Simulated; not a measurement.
# Charge state +1 of P_Mg in MgF2 (P4_2/mnm), part 2 of 2

One charge state (+1) of a substitutional impurity in MgF2 (P4_2/mnm), run in a cell of 72 host atoms with 1 Mg taken out and 1 P put in.

Plane-wave PAW DFT, PBEsol; relaxation and single points of a defect supercell at fixed charge in a uniform background.

So far: Starting point; Relaxation, PBEsol.

## 3. Levels and charges at this geometry

Level of this step: plane-wave PAW DFT, PBEsol; single point of a charged defect supercell on the structure relaxed with PBEsol; PAW set soft_1.

Defect states can disperse in a cell of this size, so the energy is taken again at a 2×2×2 shifted mesh, on the relaxed structure. This run also reports how far each state near the gap is spread.

The sampling is now a 2×2×2 shifted mesh.

Input file qp1.point/input.yaml:

```yaml
crystal:
  checkpoint: "../qp1.relax.run"
  host: checkpoint
total_charge: 1
basis:
  ecutwfc: 420
  xc_grid: 2
hamiltonian:
  xc: pbesol
  pseudopotentials: { kind: paw, paw: { folder: soft_1 }, xc_functional: pbe }
kpoints:
  mp_grid: { grid: [2, 2, 2], shift: [0.5, 0.5, 0.5] }
scf:
  occupations: { method: fermi_dirac, width: 0.01 }
  max_iter: 60
output:
  forces: true
  eigenvalues: true
  charged_corrections:
    epsilon: [2.03, 2.03, 2.06]
    static_epsilon: [5.73, 5.73, 4.84]
    defect_position: [0.5, 0.5, 0.666667]
  eigenstates: { localisation: true }
  populations: true
  band_densities: [{ bands: [v1, v1] }, { bands: [c1, c1] }]
  write_density: true
  write_potential: true
  volumetric_format: npy
checkpoint:
  read: "../qp1.relax.run"
  write: "../qp1.point.run"
  compress: false
  write_wavefunctions: false
  write_every: 100000
```

Run with:

```sh
dft run input.yaml --threads 4 --pin off --max-ram 15073MiB --backend cpu --events-out ev --progress --plain --runs-dir out
```

Numbers of over 12 decimals in the logs are rounded to 6 here.

What it wrote:

```text
[...]
crystal.checkpoint: the structure is that of <dir>, a `relax` run, at its step 13: its result, under pbesol at a charge of 1 e; 72 atoms read, 0 with a starting moment; crystal.structure_sha256 for this input is
[...]
Crystal: 72 atoms, lattice volume = 791.292 Å³
Basis set: ecut = 420 eV, 15483 PW (Γ), exchange–correlation on 128×128×128 points (8 copies of the dense FFT grid, shifted against one another)
Bands: 357, of which v1, the nominal top of the filled ones, is band 285 counted from 1 (284 counted from 0)
Symmetry: 1 space group operations
[...]
k-points: 4 of 8 (time reversal used)
[...]
Stability of the state it starts from, as read at its close in the unpolarized treatment: not read negative (Ritz values of 1 − χ₀K, real part plus size of imaginary part, from 1.0 to 1.3, by its mixing steps under no symmetry)
[...]
iter 1 solved again at ethr=1.11e-7 eV; its pass at ethr=3.10e-3 eV (dr2=6.35e-4 eV) is discarded
[...]
SCF iter   3: F=-83257.706848 eV  HF=-83257.706848 eV  |F-HF|=7.32e-8  |Δ(HF+E_count)|=   4.39e-7  Δρ=3.83e-6  dr2=3.13e-8  ethr=1.75e-11  ⟨swp⟩=12.0  Hψ=9779  notcnv=0
SCF 1 converged in 3 iterations: F = -83257.706848 eV  dr2 = 3.13e-8
[...]
SCF converged after 3 iterations
Free energy (F): -83257.706848 eV
[...]
Internal energy: -83257.706848 eV  (E = F + TS)
E sigma→0 (E₀):  -83257.706848 eV
Fermi energy:    6.652523 eV
[...]
--- Forces (eV/Å), atoms counted from 1 ---
  atom   1  Mg    -0.00118512    -0.00135791     0.00135852
  atom   2  Mg     0.00257815    -0.00041809    -0.00023202
  [... 12 atoms left out ...]
  atom  15  F      0.00444833    -0.00457083     0.00124293
  [... 12 atoms left out ...]
  atom  28  F      0.00255679    -0.00204966     0.00013891
  [... 5 atoms left out ...]
  atom  34  F      0.00350048    -0.00122959     0.00318448
  atom  35  F     -0.00318520    -0.00090067    -0.00067019
  [... 12 atoms left out ...]
  atom  48  F      0.00151430    -0.00307434    -0.00361752
  [... 5 atoms left out ...]
  atom  54  F      0.00118875    -0.00315940     0.00582786
  [... 1 atom left out ...]
  atom  56  Mg    -0.00379091     0.00006871    -0.00331467
  [... 5 atoms left out ...]
  atom  62  Mg    -0.00393473     0.00024084     0.00448917
  [... 5 atoms left out ...]
  atom  68  P     -0.01760759     0.00173502    -0.00448719
  [... 2 atoms left out ...]
  atom  71  F      0.00602935     0.00214151    -0.00060166
  [... 1 atom left out ...]
  max |Σ_I F_I| component: 6.61e-5 eV/Å
[...]
F Makov-Payne    = n/a  (the rows are of the electrons' constant alone; dft place-levels tells what screens the charge)
[...]
--- Band table (eV) ---
[...]
[... further k-points left out ...]
--- Löwdin populations: 72 sites ---
  site symbol       q [e]
     0     Mg      8.3424
     1     Mg      8.3411
  [... 12 atoms left out ...]
    14      F      7.6057
  [... 12 atoms left out ...]
    27      F      7.6779
  [... 5 atoms left out ...]
    33      F      7.6774
    34      F      7.7741
  [... 12 atoms left out ...]
    47      F      7.4807
  [... 5 atoms left out ...]
    53      F      7.4803
  [... 1 atom left out ...]
    55     Mg      8.3434
  [... 5 atoms left out ...]
    61     Mg      8.3434
  [... 5 atoms left out ...]
    67      P      3.5875
  [... 2 atoms left out ...]
    70      F      7.5541
  [... 1 atom left out ...]
  spilling = 0.004416 (of n_electrons = 570.000000)
--- Band densities, each state counted as filled ---
  window                                       electrons  max residual (eV)  cut levels
  bands: [v1, v1]                               2.000000             1.5e-9           0
  bands: [c1, c1]                               2.000000             2.0e-4           0
```

Run time: 81 s. Hardware: 4 threads of Arm Neoverse V1, shared host; peak memory 4.8 GiB.

Under PBEsol at a 2×2×2 shifted mesh the largest force component on this structure is 0.02 eV/Å.

States next to the filling edge at the first k-point, on the run's own zero (eigenstates.tsv). The participation number counts the atoms that a state is spread over, of 72; bands count from 0.

| spin | band | energy (eV) | occupation | participation | largest share on | share |
| --- | --- | --- | --- | --- | --- | --- |
| both | 279 | 1.969 | 2.00 | 25.7 | F23 | 0.09 |
| both | 280 | 2.003 | 2.00 | 23.5 | F58 | 0.10 |
| both | 281 | 2.054 | 2.00 | 15.7 | F29 | 0.16 |
| both | 282 | 2.070 | 2.00 | 15.9 | F27 | 0.14 |
| both | 283 | 2.240 | 2.00 | 28.1 | F27 | 0.07 |
| both | 284 | 4.055 | 2.00 | 5.7 | P68 | 0.32 |
| both | 285 | 9.244 | 0.00 | 4.7 | P68 | 0.42 |
| both | 286 | 9.454 | 0.00 | 5.7 | P68 | 0.38 |
| both | 287 | 9.565 | 0.00 | 4.7 | P68 | 0.42 |
| both | 288 | 10.069 | 0.00 | 33.3 | P68 | 0.13 |
| both | 289 | 11.107 | 0.00 | 58.9 | F6 | 0.03 |

Under PBEsol at the first k-point of a 2×2×2 shifted mesh, the highest filled state is spread over 6 of 72 atoms, and the lowest empty one, 5.19 eV above it, is spread over 5 of 72 atoms.

Valence electrons by atom (Löwdin), nearest atoms first, with the excess over far atoms of the same element, which can also hold differences between inequivalent host sites (the log counts sites from 0):

| atom | distance from the centre (Å) | electrons | excess |
| --- | --- | --- | --- |
| P68 | 0.06 | 3.587 | - |
| F48 | 1.72 | 7.481 | -0.294 |
| F54 | 1.72 | 7.480 | -0.295 |
| F71 | 1.91 | 7.554 | -0.221 |
| F15 | 1.99 | 7.606 | -0.169 |
| F28 | 2.23 | 7.678 | -0.097 |
| F34 | 2.23 | 7.677 | -0.097 |
| Mg62 | 3.14 | 8.343 | 0.002 |

Smooth density of the highest filled band in the ab plane at fractional z = 0.667, through the centre, with atoms of Mg and F and P within 0.45 Å of it.

Ten steps, logarithmic in the rise over the least value, from '0' (0.00 Å⁻³) to '9' (0.52 Å⁻³), each cell a mean:
```
00000000000000000000000000
00000000000000000000000000
00000000000000000000002100
00000000000000000000022100
00000000000000000000022000
00000000000000000011000000
00000000000000000332100000
00000000001221045774200000
00000000013454269874100000
00000000135787548622100000
00000000147987632200000000
00000000147975541000000000
00000000026775430000000000
00000000243565310000000000
00000000598322100000000000
00000002698400000000010000
00000014783000000000000000
00000013553000000000000000
00001001221000000000000000
00013200000000000000000000
00132200000000000000000000
00110000000000000000000000
00000000000000000000000000
00000000000000000000000000
```
Columns run along a (9.3 Å), rows up along b (9.3 Å). Atoms in or near the plane, at fractional coordinates: Mg at (0.00, 0.00), F at (0.36, 0.34), F at (0.15, 0.15), Mg at (0.00, 0.50), F at (0.35, 0.85), F at (0.16, 0.65), Mg at (0.50, 0.00), F at (0.85, 0.35), F at (0.65, 0.15), P at (0.50, 0.51), F at (0.85, 0.84), F at (0.65, 0.64).

Smooth density of the lowest empty band in the ab plane at fractional z = 0.667, through the centre, with atoms of Mg and F and P within 0.45 Å of it.

Values in units of 1e-1 Å⁻³, 13 rows by 16 columns, each cell a mean:
```
0.0 0.0 0.0 0.0 0.0 0.0 0.0 0.0 0.0 0.0 0.0 0.0 0.0 0.0 0.0 0.0
0.0 0.0 0.0 0.0 0.0 0.0 0.0 0.0 0.0 0.0 0.0 0.0 0.0 0.1 0.0 0.0
0.0 0.0 0.0 0.0 0.0 0.0 0.0 0.0 0.0 0.0 0.0 0.1 0.0 0.1 0.0 0.0
0.0 0.0 0.0 0.0 0.0 0.0 0.1 0.2 0.1 0.0 0.1 0.3 0.1 0.0 0.0 0.0
0.0 0.0 0.0 0.0 0.0 0.0 0.2 1.0 1.1 1.0 3.4 0.6 0.2 0.1 0.0 0.0
0.0 0.0 0.0 0.0 0.0 0.0 0.2 1.6 3.6 1.1 0.5 0.0 0.0 0.0 0.0 0.0
0.0 0.0 0.0 0.0 0.0 0.2 1.4 2.7 1.2 0.4 0.1 0.0 0.0 0.0 0.0 0.0
0.0 0.0 0.0 0.0 0.0 0.6 1.1 3.1 2.3 0.3 0.0 0.0 0.0 0.0 0.0 0.0
0.0 0.0 0.0 0.1 0.2 1.9 2.9 0.2 0.3 0.1 0.0 0.0 0.0 0.0 0.0 0.0
0.0 0.0 0.0 0.1 0.3 0.4 0.1 0.0 0.0 0.0 0.0 0.0 0.0 0.0 0.0 0.0
0.0 0.0 0.2 0.1 0.1 0.1 0.0 0.0 0.0 0.0 0.0 0.0 0.0 0.0 0.0 0.0
0.0 0.0 0.0 0.0 0.0 0.0 0.0 0.0 0.0 0.0 0.0 0.0 0.0 0.0 0.0 0.0
0.0 0.0 0.0 0.0 0.0 0.0 0.0 0.0 0.0 0.0 0.0 0.0 0.0 0.0 0.0 0.0
```
Columns run along a (9.3 Å), rows up along b (9.3 Å). Atoms in or near the plane, at fractional coordinates: Mg at (0.00, 0.00), F at (0.36, 0.34), F at (0.15, 0.15), Mg at (0.00, 0.50), F at (0.35, 0.85), F at (0.16, 0.65), Mg at (0.50, 0.00), F at (0.85, 0.35), F at (0.65, 0.15), P at (0.50, 0.51), F at (0.85, 0.84), F at (0.65, 0.64).

Electrostatic potential energy in the ab plane at fractional z = 0.667, through the centre, with atoms of Mg and F and P within 0.45 Å of it. With pseudopotentials it is smooth inside the atoms' cores, unlike the true potential.

Ten even steps from '_' (-47 eV) to '@' (11 eV), each cell a mean:
```
__..**%%@@@@@@@@@@@@%%==____..##@@@@@@@@@@@@@@%%==__
--**%%@@@@@@@@@@@@%%%%##++==**%%@@@@@@@@@@%%%%%%##++
%%%%@@@@@@@@@@%%==::==%%%%%%%%@@@@@@@@@@%%--::++%%%%
@@@@@@@@@@@@@@**::__::%%@@@@@@@@@@@@@@@@**....--%%@@
@@@@@@@@@@@@@@%%==--++@@@@@@@@@@@@@@@@@@%%----++@@@@
@@@@@@@@@@@@@@@@%%%%@@@@@@@@@@@@@@@@@@@@@@%%%%@@@@@@
@@@@@@##**%%@@@@@@@@@@@@@@@@@@@@%%##%%@@@@@@@@@@@@@@
@@@@##--..--%%@@@@@@@@@@@@@@@@##--::++%%@@@@@@@@@@@@
@@@@**::..--%%@@@@@@@@@@%%%%%%++..__--%%@@@@@@@@@@@@
##%%%%++==##@@@@@@@@@@##**++****----++@@@@@@@@@@%%##
..--##%%@@@@@@@@@@@@%%==..__::**%%%%@@@@@@@@@@%%**::
____++%%@@@@@@@@@@@@##::______++%%@@@@@@@@@@@@%%==__
__..**%%@@@@@@@@@@@@%%--____..**%%@@@@@@@@@@@@%%++__
==**%%@@@@@@@@@@@@%%%%##==--++%%@@@@@@@@@@%%##%%##++
%%%%@@@@@@@@@@@@++--==%%%%%%%%@@@@@@@@@@%%--::==%%%%
@@@@@@@@@@@@@@##::__::##@@@@@@@@@@@@@@@@**....--%%@@
@@@@@@@@@@@@@@%%==::==%%@@@@@@@@@@@@@@@@%%==--++@@@@
@@@@@@@@@@@@@@@@%%##%%@@@@@@@@@@@@@@@@@@@@%%%%@@@@@@
@@@@@@##**%%@@@@@@@@@@@@@@@@@@@@##**%%@@@@@@@@@@@@@@
@@@@**::..==%%@@@@@@@@@@@@@@@@##::..==%%@@@@@@@@@@@@
@@@@**::..--%%@@@@@@@@@@@@@@@@**....--%%@@@@@@@@@@@@
##%%%%++==##@@@@@@@@@@%%####%%%%++==##@@@@@@@@@@%%%%
..==##@@@@@@@@@@@@@@%%**::..==%%@@@@@@@@@@@@@@%%**::
____**%%@@@@@@@@@@@@%%--______**%%@@@@@@@@@@@@%%==__
```
Columns run along a (9.3 Å; values clipped at the 3rd and 97th percentile), rows up along b (9.3 Å). Atoms in or near the plane, at fractional coordinates: Mg at (0.00, 0.00), F at (0.36, 0.34), F at (0.15, 0.15), Mg at (0.00, 0.50), F at (0.35, 0.85), F at (0.16, 0.65), Mg at (0.50, 0.00), F at (0.85, 0.35), F at (0.65, 0.15), P at (0.50, 0.51), F at (0.85, 0.84), F at (0.65, 0.64).

From the caveats of place-levels on the PBEsol run of this state at a 2×2×2 shifted mesh, each cut to its opening words:

- charge +1: it parts from the run at its places by a charge that spreads by about 2.5 Å along one vector (1.6 Å or more is wide), by its potential at epsilon [2.03, 2.03, [...]
- charge +1: its alignment with the host at atomic sites is doubtful: the mean over the far sites moves by +0.0731 eV from their farther parts to their nearer, more than [...]
- charge +1: the far atoms show a dipole or second moment of the defect's charge, for which the correction takes or leaves out 0.07 eV: further moments aren't read, and the [...]
- charge +1: its displacements don't fall off away from the defect: farther atoms stand 0.027 Å off the host's places

## 4. What came out

```
charge                                                                 : +1
total moment                                                           : none, the run has no spin polarisation
energy gained in the first finished relaxation of this state as set up : 1.15 eV, from the randomly displaced start
largest displacement from the ideal sites                              : 0.29 Å
neighbours of P68                                                      : F 1.76, F 1.76, F 1.90, F 2.01, F 2.19, F 2.19 Å
move of P68 off its site                                               : 0.06 Å
highest filled state at the first k-point                              : spread over 6 of 72 atoms
lowest empty state at the first k-point                                : 5.19 eV above it, spread over 5 of 72 atoms
```

What this shows: At charge +1 the cell relaxes by 1.15 eV from its start (a figure that depends in part on that start) in its first finished relaxation; after the last one (PBEsol) atoms stand up to 0.29 Å from the ideal sites; at the first k-point the highest filled state is spread over 6 of 72 atoms and the lowest empty one lies 5.19 eV above it. place-levels (PBEsol) holds charge +1 at 0 μB, and puts (+2/+1) at 1.44 eV and (+1/0) at 4.78 eV above the valence top, with a gap of 6.89 eV. The energy fell by 1.148 eV from the randomly displaced start; against the sites as typed, F54 ends farthest off, by 0.29 Å. Against a neutral run at the same places, place-levels reads the difference in charge as wide (2.55 Å where it is widest against the cell, wide from 1.59 Å); the carrier so read can be that of either run. What this leaves open: PBEsol makes the gap too small and tends to spread out bound carriers.

[Logs are printed without paths, hosts, clocks, repeated set-up lines and the standing remarks that a program may print on its own settings, such as how far it seeks lower states.]

[Hosts, paths, dates, database ids (printed as entryN), source tags and the programs' standing remarks are cut or masked in the printed files.]

[A defect's name tells the site on which it was built; relaxed atoms can leave that site.]

[For some hosts the program warned that the k-mesh of the response run may be too coarse for force constants and the static dielectric constant; such warnings are not shown here.]
